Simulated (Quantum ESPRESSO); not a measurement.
# Bilayer AB-type graphene: surface electronic structure, part 7 of 7

Aim: the bands that angle-resolved photoemission would see on bilayer AB-type graphene, and the vacuum level.

What experiments report for this system:
- Band energy, crossing of 2p-pi and 2p-sigma bands, below Fermi level: 5.8 eV (UPS, He I; as-grown CVD bilayer on CuNi(111); UPS peak, not momentum resolved; band crossing assigned from literature; bilayer on metal substrate). “Chemically Induced Transformation of CVD-Grown Bilayer Graphene into Single Layer Diamond”, 2019, arxiv:1901.02131.
- Core-level shift, C 1s shift of bilayer relative to monolayer: -160 meV (synchrotron scanning photoelectron microscopy; exfoliated bilayer against CVD monolayer, both suspended; Difference of binding energies from different spots; lay 1L value has 0.05 eV uncertainty). “Intrinsic core level photoemission of suspended graphene”, 2018, arxiv:1807.11870.
- Band energy, splitting of the two pi bands at M, lower two branches (uncovered regions): 0.38 eV (ARPES; bilayer graphene on SiC half covered by 1H-TaSe2; 10 K; Lower two branches in a spectrum showing two sets of pi bands; assigned by comparison with as-grown graphene; doped by SiC substrate). “Controlling structure and interfacial interaction of monolayer TaSe2 on bilayer graphene”, 2024, pmc:11018566.

Quantum ESPRESSO 7.5; DFT, PBEsol, plane waves, ultrasoft GBRV pseudopotentials, scalar-relativistic.

So far, work function, upper face (eV): step 5 (planar potential and vacuum level) 4.33; step 9 (before relaxation: planar potential) 4.32.

### Step 10. Before relaxation: bands

The bands are solved at chosen points on the fixed potential, and their plane-wave coefficients give each state's share by layer.

bands.in reads:

```
&control
  calculation = 'bands'
  prefix = 'pes'
  outdir = './tmp'
  pseudo_dir = './pp'
  verbosity = 'high'
/
&system
  ibrav = 0
  nat = 4
  ntyp = 1
  ecutwfc = 40.0
  ecutrho = 200.0
  occupations = 'smearing'
  nbnd = 16
  smearing = 'fd'
  degauss = 0.00367
/
&electrons
  conv_thr = 2.4e-08
  mixing_beta = 0.3
  electron_maxstep = 120
  mixing_mode = 'local-TF'
  diago_full_acc = .true.
/
ATOMIC_SPECIES
C 12.0110 c_pbesol_v1.2.uspp.F.UPF
CELL_PARAMETERS angstrom
 2.456454649 -0.000000000 0.000000000
 1.228117091 2.127415769 0.000000000
 0.000000000 0.000000000 18.503481885
ATOMIC_POSITIONS crystal
C 0.185059276 0.185059276 0.594670882
C 0.518408531 0.518408531 0.594635655
C 0.509192325 0.509192325 0.405364345
C 0.842541579 0.842541579 0.405329118
K_POINTS crystal
48
 -0.33333333 0.33333333 0.00000000 1
 -0.36666667 0.31666667 0.00000000 1
 -0.40000000 0.30000000 0.00000000 1
 -0.43333333 0.28333333 0.00000000 1
 -0.46666667 0.26666667 0.00000000 1
 0.50000000 0.25000000 0.00000000 1
 ! [... 40 more points ...]
 -0.36666667 0.26666667 0.00000000 1
 -0.35000000 0.30000000 0.00000000 1
```

Launch:

```console
OMP_NUM_THREADS=1 mpirun -n 4 pw.x -nk 4 -in bands.in > bands.out
```

Output:

```text
[banner, memory and clock lines left out]
Program PWSCF v.7.5 starts

          URL

     Atomic positions and unit cell read from directory:
     ./tmp/pes.save/

     G-vector sticks info

     bravais-lattice index     =            0
     lattice parameter (alat)  =       4.6420  a.u.
     unit-cell volume          =     652.5461 (a.u.)^3
     number of atoms/cell      =            4
     number of atomic types    =            1
     number of electrons       =        16.00
     number of Kohn-Sham states=           16
     kinetic-energy cutoff     =      40.0000  Ry
     charge density cutoff     =     200.0000  Ry
     Exchange-correlation= SLA  PW   PSX  PSC
                           (   1   4  10   8   0   0   0)

     celldm(1)=   4.642027  celldm(2)=   0.000000  celldm(3)=   0.000000
     celldm(4)=   0.000000  celldm(5)=   0.000000  celldm(6)=   0.000000

     crystal axes: (cart. coord. in units of alat)
               a(1) = (   1.000000  -0.000000   0.000000 )
               a(2) = (   0.499955   0.866051   0.000000 )
               a(3) = (   0.000000   0.000000   7.532597 )

     reciprocal axes: (cart. coord. in units 2 pi/alat)
               b(1) = (  1.000000 -0.577281  0.000000 )
               b(2) = (  0.000000  1.154666 -0.000000 )
               b(3) = ( -0.000000  0.000000  0.132756 )

     PseudoPot. # 1 for C  read from file:
     ./pp/c_pbesol_v1.2.uspp.F.UPF
     Pseudo is Ultrasoft + core correction, Zval =  4.0
     Generated by new atomic code, or converted to UPF format
     Using radial grid of  721 points,  4 beta functions with:
                l(1) =   0
                l(2) =   0
                l(3) =   1
                l(4) =   1
     Q(r) pseudized with  8 coefficients,  rinner =    1.100   1.100   1.100

     atomic species   valence    mass     pseudopotential
     C                 4.00    12.01100     C ( 1.00)

     No symmetry found

                                    s                        frac. trans.

      isym =  1     identity

 cryst.   s( 1) = (     1          0          0      )
                  (     0          1          0      )
                  (     0          0          1      )

 cart.    s( 1) = (  1.0000000  0.0000000  0.0000000 )
                  (  0.0000000  1.0000000  0.0000000 )
                  (  0.0000000  0.0000000  1.0000000 )

   Cartesian axes

     site n.     atom                  positions (alat units)
         1        C      tau(   1) = (   0.2775806   0.1602708   4.4794159  )
         2        C      tau(   2) = (   0.7775895   0.4489684   4.4791505  )
         3        C      tau(   3) = (   0.7637656   0.4409867   3.0534461  )
         4        C      tau(   4) = (   1.2637746   0.7296842   3.0531807  )

   Crystallographic axes

     site n.     atom                  positions (cryst. coord.)
         1        C      tau(   1) = (  0.1850593  0.1850593  0.5946709  )
         2        C      tau(   2) = (  0.5184085  0.5184085  0.5946357  )
         3        C      tau(   3) = (  0.5091923  0.5091923  0.4053643  )
         4        C      tau(   4) = (  0.8425416  0.8425416  0.4053291  )

     number of k points=    48  Fermi-Dirac smearing, width (Ry)=  0.0037
                       cart. coord. in units 2pi/alat
        k(    1) = (  -0.3333333   0.5773157   0.0000000), wk =   0.0416667
        k(    2) = (  -0.3666667   0.5773140   0.0000000), wk =   0.0416667
        k(    3) = (  -0.4000000   0.5773123   0.0000000), wk =   0.0416667
        k(    4) = (  -0.4333333   0.5773105   0.0000000), wk =   0.0416667
        k(    5) = (  -0.4666667   0.5773088   0.0000000), wk =   0.0416667
        k(    6) = (   0.5000000   0.0000259   0.0000000), wk =   0.0416667
        k(    7) = (   0.4666667   0.0000242   0.0000000), wk =   0.0416667
        k(    8) = (   0.4333333   0.0000225   0.0000000), wk =   0.0416667
        k(    9) = (   0.4000000   0.0000207   0.0000000), wk =   0.0416667
        k(   10) = (   0.3666667   0.0000190   0.0000000), wk =   0.0416667
        k(   11) = (   0.3333333   0.0000173   0.0000000), wk =   0.0416667
        k(   12) = (   0.3000000   0.0000155   0.0000000), wk =   0.0416667
        k(   13) = (   0.2666667   0.0000138   0.0000000), wk =   0.0416667
        k(   14) = (   0.2333333   0.0000121   0.0000000), wk =   0.0416667
        k(   15) = (   0.2000000   0.0000104   0.0000000), wk =   0.0416667
        k(   16) = (   0.1666667   0.0000086   0.0000000), wk =   0.0416667
[...]
cryst. coord.
[...]
k(   41) = (  -0.4666667   0.0666667   0.0000000), wk =   0.0416667
        k(   42) = (  -0.4500000   0.1000000   0.0000000), wk =   0.0416667
        k(   43) = (  -0.4333333   0.1333333   0.0000000), wk =   0.0416667
        k(   44) = (  -0.4166667   0.1666667   0.0000000), wk =   0.0416667
        k(   45) = (  -0.4000000   0.2000000   0.0000000), wk =   0.0416667
        k(   46) = (  -0.3833333   0.2333333   0.0000000), wk =   0.0416667
        k(   47) = (  -0.3666667   0.2666667   0.0000000), wk =   0.0416667
        k(   48) = (  -0.3500000   0.3000000   0.0000000), wk =   0.0416667

     Dense  grid:    31237 G-vectors     FFT dimensions: (  24,  24, 160)

     Smooth grid:    22413 G-vectors     FFT dimensions: (  20,  20, 144)

     Dynamical RAM for                 wfc:       0.68 MB

     Dynamical RAM for     wfc (w. buffer):       0.68 MB

     Dynamical RAM for           str. fact:       0.48 MB

     Dynamical RAM for           local pot:       0.00 MB

     Dynamical RAM for          nlocal pot:       1.36 MB

     Dynamical RAM for                qrad:       0.32 MB

     Dynamical RAM for          rho,v,vnew:       3.54 MB

     Dynamical RAM for           G-vectors:       1.96 MB

     Dynamical RAM for          h,s,v(r/c):       0.05 MB

     Dynamical RAM for          <psi|beta>:       0.01 MB

     Dynamical RAM for                 psi:       1.36 MB

     Dynamical RAM for                hpsi:       1.36 MB

     Dynamical RAM for                spsi:       1.36 MB

     Dynamical RAM for      wfcinit/wfcrot:       1.37 MB

     Dynamical RAM for           addusdens:       5.96 MB

     The potential is recalculated from file :
     ./tmp/pes.save/charge-density

     negative rho (up, down):  1.217E-04 0.000E+00
     Starting wfcs are   16 randomized atomic wfcs

     Band Structure Calculation
     Davidson diagonalization with overlap

     Computing kpt #:     1  of    12 on this pool

     Computing kpt #:     2  of    12 on this pool

     Computing kpt #:     3  of    12 on this pool

     Computing kpt #:     4  of    12 on this pool

     Computing kpt #:     5  of    12 on this pool

     Computing kpt #:     6  of    12 on this pool

     Computing kpt #:     7  of    12 on this pool

     Computing kpt #:     8  of    12 on this pool

     Computing kpt #:     9  of    12 on this pool

     Computing kpt #:    10  of    12 on this pool

     Computing kpt #:    11  of    12 on this pool

     Computing kpt #:    12  of    12 on this pool

     ethr =  1.50E-10,  avg # of iterations = 45.9

     End of band structure calculation

          k =-0.3333 0.5773 0.0000 (  2739 PWs)   bands (ev):

   -12.7868 -12.7529 -12.7507 -12.7203 -10.8734 -10.8719  -0.4651  -0.2154
    -0.1977   0.0641  10.1931  10.2528  12.4251  12.7605  12.7776  13.6081

          k =-0.3667 0.5773 0.0000 (  2743 PWs)   bands (ev):

   -13.2115 -13.1593 -12.4193 -12.3858 -10.7573 -10.7424  -0.8832  -0.5402
     0.1609   0.4357  10.2375  10.2934  12.1422  12.6747  12.8643  13.3622

          k =-0.4000 0.5773 0.0000 (  2751 PWs)   bands (ev):

   -13.7607 -13.6979 -12.0367 -12.0045 -10.4754 -10.4552  -1.4539  -1.0348
     0.6874   0.9554  10.3376  10.3869  11.4757  12.6458  12.6653  12.8709

          k =-0.4333 0.5773 0.0000 (  2767 PWs)   bands (ev):

   -14.3401 -14.2706 -11.6222 -11.5915 -10.1069 -10.0853  -2.0534  -1.5699
     1.2595   1.5210  10.3769  10.4231  10.7590  12.0579  12.1043  12.5994

          k =-0.4667 0.5773 0.0000 (  2753 PWs)   bands (ev):

   -14.9174 -14.8427 -11.1769 -11.1477  -9.6853  -9.6637  -2.6629  -2.1248
     1.8712   2.1257   9.8561  10.1060  10.5306  11.3026  11.7250  12.4130

          k = 0.5000 0.0000 0.0000 (  2785 PWs)   bands (ev):

   -15.4779 -15.3988 -10.7017 -10.6741  -9.2263  -9.2055  -3.2692  -2.6856
     2.5188   2.7655   9.0978   9.5287  10.1563  10.7516  11.4466  11.9987

          k = 0.4667 0.0000 0.0000 (  2805 PWs)   bands (ev):

   -16.0140 -15.9310 -10.1977 -10.1717  -8.7390  -8.7193  -3.8621  -3.2402
     3.1990   3.4372   8.3622   8.8555   9.4775  10.3645  10.9211  11.5203

          k = 0.4333 0.0000 0.0000 (  2795 PWs)   bands (ev):

   -16.5212 -16.4346  -9.6664  -9.6420  -8.2301  -8.2117  -4.4336  -3.7796
     3.9078   4.1365   7.6655   8.1813   8.7762   9.9057  10.2905  11.0580

          k = 0.4000 0.0000 0.0000 (  2803 PWs)   bands (ev):

[...]
k = 0.3667 0.0000 0.0000 (  2803 PWs)   bands (ev):

[...]
k = 0.3333 0.0000 0.0000 (  2797 PWs)   bands (ev):

[...]
k = 0.3000 0.0000 0.0000 (  2797 PWs)   bands (ev):

[...]
k = 0.2667 0.0000 0.0000 (  2803 PWs)   bands (ev):

[...]
k = 0.2333 0.0000 0.0000 (  2817 PWs)   bands (ev):

[...]
k = 0.2000 0.0000 0.0000 (  2809 PWs)   bands (ev):

[...]
k = 0.1667 0.0000 0.0000 (  2817 PWs)   bands (ev):

[...]
k = 0.1333 0.0000 0.0000 (  2813 PWs)   bands (ev):

[...]
k = 0.1000 0.0000 0.0000 (  2801 PWs)   bands (ev):

[...]
k = 0.0667 0.0000 0.0000 (  2801 PWs)   bands (ev):

[...]
k = 0.0333 0.0000 0.0000 (  2809 PWs)   bands (ev):

[...]
k = 0.0000 0.0000 0.0000 (  2807 PWs)   bands (ev):

[...]
k = 0.0278-0.0160 0.0000 (  2813 PWs)   bands (ev):

[...]
k = 0.0556-0.0321 0.0000 (  2812 PWs)   bands (ev):

[...]
k = 0.0833-0.0481 0.0000 (  2816 PWs)   bands (ev):

[...]
k = 0.1111-0.0641 0.0000 (  2798 PWs)   bands (ev):

[...]
k = 0.1389-0.0802 0.0000 (  2802 PWs)   bands (ev):

[...]
k = 0.1667-0.0962 0.0000 (  2796 PWs)   bands (ev):

[...]
k = 0.1944-0.1122 0.0000 (  2804 PWs)   bands (ev):

[...]
k = 0.2222-0.1283 0.0000 (  2794 PWs)   bands (ev):

[...]
k = 0.2500-0.1443 0.0000 (  2786 PWs)   bands (ev):

[...]
k = 0.2778-0.1604 0.0000 (  2800 PWs)   bands (ev):

[...]
k = 0.3056-0.1764 0.0000 (  2788 PWs)   bands (ev):

[...]
k = 0.3333-0.1924 0.0000 (  2776 PWs)   bands (ev):

[...]
k = 0.3611-0.2085 0.0000 (  2788 PWs)   bands (ev):

[...]
k = 0.3889-0.2245 0.0000 (  2792 PWs)   bands (ev):

[...]
k = 0.4167-0.2405 0.0000 (  2800 PWs)   bands (ev):

[...]
k = 0.4444-0.2566 0.0000 (  2792 PWs)   bands (ev):

[...]
k = 0.4722-0.2726 0.0000 (  2778 PWs)   bands (ev):

[...]
k = 0.5000-0.2886 0.0000 (  2788 PWs)   bands (ev):

[...]
k =-0.4833 0.3175 0.0000 (  2790 PWs)   bands (ev):

[...]
k =-0.4667 0.3464 0.0000 (  2784 PWs)   bands (ev):

[...]
k =-0.4500 0.3752 0.0000 (  2774 PWs)   bands (ev):

[...]
k =-0.4333 0.4041 0.0000 (  2762 PWs)   bands (ev):

[...]
k =-0.4167 0.4330 0.0000 (  2758 PWs)   bands (ev):

[...]
k =-0.4000 0.4618 0.0000 (  2760 PWs)   bands (ev):

   -13.8456 -13.8064 -12.9287 -12.9021  -9.0950  -9.0590  -1.8774  -1.5885
     1.0589   1.1604  10.5285  10.7618  11.0764  11.1449  11.7352  11.8901

          k =-0.3833 0.4907 0.0000 (  2754 PWs)   bands (ev):

   -13.6267 -13.5884 -12.7526 -12.7302  -9.7194  -9.6818  -1.5662  -1.2802
     0.8859   0.9089  10.6370  10.6809  11.5023  11.8852  11.9639  12.1312

          k =-0.3667 0.5196 0.0000 (  2738 PWs)   bands (ev):

   -13.3745 -13.3372 -12.6002 -12.5865 -10.2951 -10.2606  -1.2100  -0.9277
     0.5739   0.6516  10.4012  10.4518  12.0680  12.3350  12.3537  12.8253

          k =-0.3500 0.5484 0.0000 (  2746 PWs)   bands (ev):

   -13.0893 -13.0531 -12.5569 -12.5514 -10.7245 -10.7034  -0.8131  -0.5362
     0.1700   0.3436  10.2447  10.3022  12.3084  12.5888  12.7458  13.4351

     XML data file, pseudopotentials, collected wavefunctions

                                        0.00s GPU  (     670 calls)
```

The job ended after 6.3 s (4 MPI ranks of Arm Neoverse V1, shared host; 25 s of CPU time).

A(k,E), total over k along the path and E. Zero: Fermi level.

Values in eV⁻¹, 12 rows by 16 columns, each cell a mean:
```
0.03 0.46 0.40 0.00 0.00 0.41 0.95 0.75 0.07 0.00 0.04 0.80 0.07 0.06 0.04 0.03
0.08 0.88 0.03 0.00 0.01 0.04 0.09 0.07 0.01 0.01 0.01 0.70 0.76 0.47 0.18 0.06
0.59 0.54 0.01 0.01 0.01 0.02 0.04 0.03 0.01 0.01 0.01 0.11 1.05 1.34 1.51 0.42
1.48 0.08 0.01 0.01 0.01 0.02 0.03 0.03 0.01 0.01 0.01 0.04 0.10 0.13 0.27 1.67
1.33 0.10 0.02 0.01 0.02 0.03 0.05 0.04 0.02 0.01 0.01 0.03 0.07 0.09 0.30 1.47
0.44 0.70 0.03 0.02 0.03 0.06 0.12 0.09 0.04 0.02 0.02 0.06 0.23 0.57 1.37 0.31
0.06 0.83 0.16 0.03 0.05 0.26 1.30 0.62 0.10 0.04 0.04 0.49 1.48 1.25 0.29 0.05
0.03 0.33 0.76 0.07 0.19 2.11 2.33 2.68 0.91 0.11 0.22 1.01 0.24 0.11 0.05 0.02
0.01 0.04 0.82 0.41 1.23 1.35 0.17 0.52 1.79 0.94 0.92 0.45 0.07 0.05 0.02 0.01
0.01 0.02 0.22 1.43 1.80 0.23 0.07 0.10 0.91 1.67 1.91 0.31 0.15 0.07 0.01 0.01
0.01 0.01 0.10 1.76 1.78 0.34 0.11 0.17 0.98 1.69 0.79 1.52 1.54 0.53 0.01 0.01
0.00 0.01 0.57 1.37 0.83 1.06 0.80 0.92 1.05 1.00 0.09 0.15 0.24 1.12 0.05 0.00
```
Columns: k along the path (Å⁻¹) from 0 to 4.03; rows upwards: E (eV) from -7.7 to 3.7.

Peaks of A(k,E) at the labelled points: for each region the eleven nearest the zero at most, each over 6 % of that point's highest, and the highest may be left out; weight and spread sum the levels within three half widths or 0.3 eV, so near peaks share levels. Peaks of the spectral function:

| point | weight on | E (eV) | A (1/eV) | weight near the peak | rms spread of levels (eV) |
| --- | --- | --- | --- | --- | --- |
| K | total | 0 | 4.335 | 4 | 0.187 |
| K | top | 0 | 1.911 | 1.766 | 0.187 |
| K | middle | -0.02 | 0.513 | 0.469 | 0.182 |
| Γ | total | -7.32 | 1.604 | 1 | 0 |
| Γ | total | -2.98 | 6.371 | 4 | 0.003 |
| Γ | total | 3.42 | 1.821 | 2 | 0.249 |
| Γ | top | -7.32 | 0.704 | 0.439 | 0 |
| Γ | top | -2.98 | 3.144 | 1.974 | 0.003 |
| Γ | top | 3.42 | 0.632 | 0.725 | 0.248 |
| Γ | middle | -7.32 | 0.195 | 0.122 | 0 |
| Γ | middle | -2.98 | 0.083 | 0.052 | 0.003 |
| Γ | middle | 3.4 | 0.219 | 0.146 | 0.126 |
| M | total | -6.42 | 3.184 | 2 | 0.009 |
| M | total | -2.5 | 2.148 | 2 | 0.148 |
| M | total | -2.28 | 2.148 | 2 | 0.148 |
| M | total | 1.54 | 2.072 | 2 | 0.161 |
| M | total | 1.8 | 2.071 | 2 | 0.161 |
| M | top | -6.42 | 1.573 | 0.989 | 0.009 |
| M | top | -2.5 | 0.933 | 0.875 | 0.148 |
| M | top | -2.28 | 0.948 | 0.875 | 0.148 |
| M | top | 1.54 | 0.883 | 0.864 | 0.161 |
| M | top | 1.8 | 0.906 | 0.864 | 0.161 |
| M | middle | -6.42 | 0.037 | 0.023 | 0.009 |
| M | middle | -2.52 | 0.283 | 0.249 | 0.147 |
| M | middle | 1.54 | 0.307 | 0.272 | 0.159 |

### Step 11. Results

| Item | Value |
| --- | --- |
| work function | 4.33 eV |

**Reading.** The Fermi level of bilayer AB-type graphene lies 4.33 eV below the vacuum. At 21.2 eV the valence spectrum has its highest listed peaks within 10.8 eV at 3.3 eV (C 2p), 4.0 eV (C 2p), 4.8 eV (C 2p), 6.4 eV (C 2p) and 8.0 eV (C 2p). At 1486.7 eV the valence spectrum has its highest listed peaks within 19.6 eV at 14.2 eV (C 2s), 15.1 eV (C 2s), 16.0 eV (C 2s), 16.8 eV (C 2s) and 18.9 eV (C 2s). The shell named is the one with most of the intensity, cross sections included, not always the one with most states there. No difference from the measured values is worked out, since they weren't matched one to one with these outputs. Runs of this task that aren't shown: a run on the same cell and settings as one shown (Quantum ESPRESSO). Small or evenly spaced maxima in the DOS and spectra can be ripples of the k-mesh.

[Logs are printed without paths, hosts, clocks, repeated set-up lines and the standing remarks that a program may print on its own settings, such as how far it seeks lower states.]

[Hosts, paths, dates, database ids (printed as entryN), source tags and the programs' standing remarks are cut or masked in the printed files.]

[Maps of the electrostatic potential energy from the unnamed code leave out the sawtooth potential of an applied field or a dipole correction, so their vacuum need not be flat; work functions include it.]
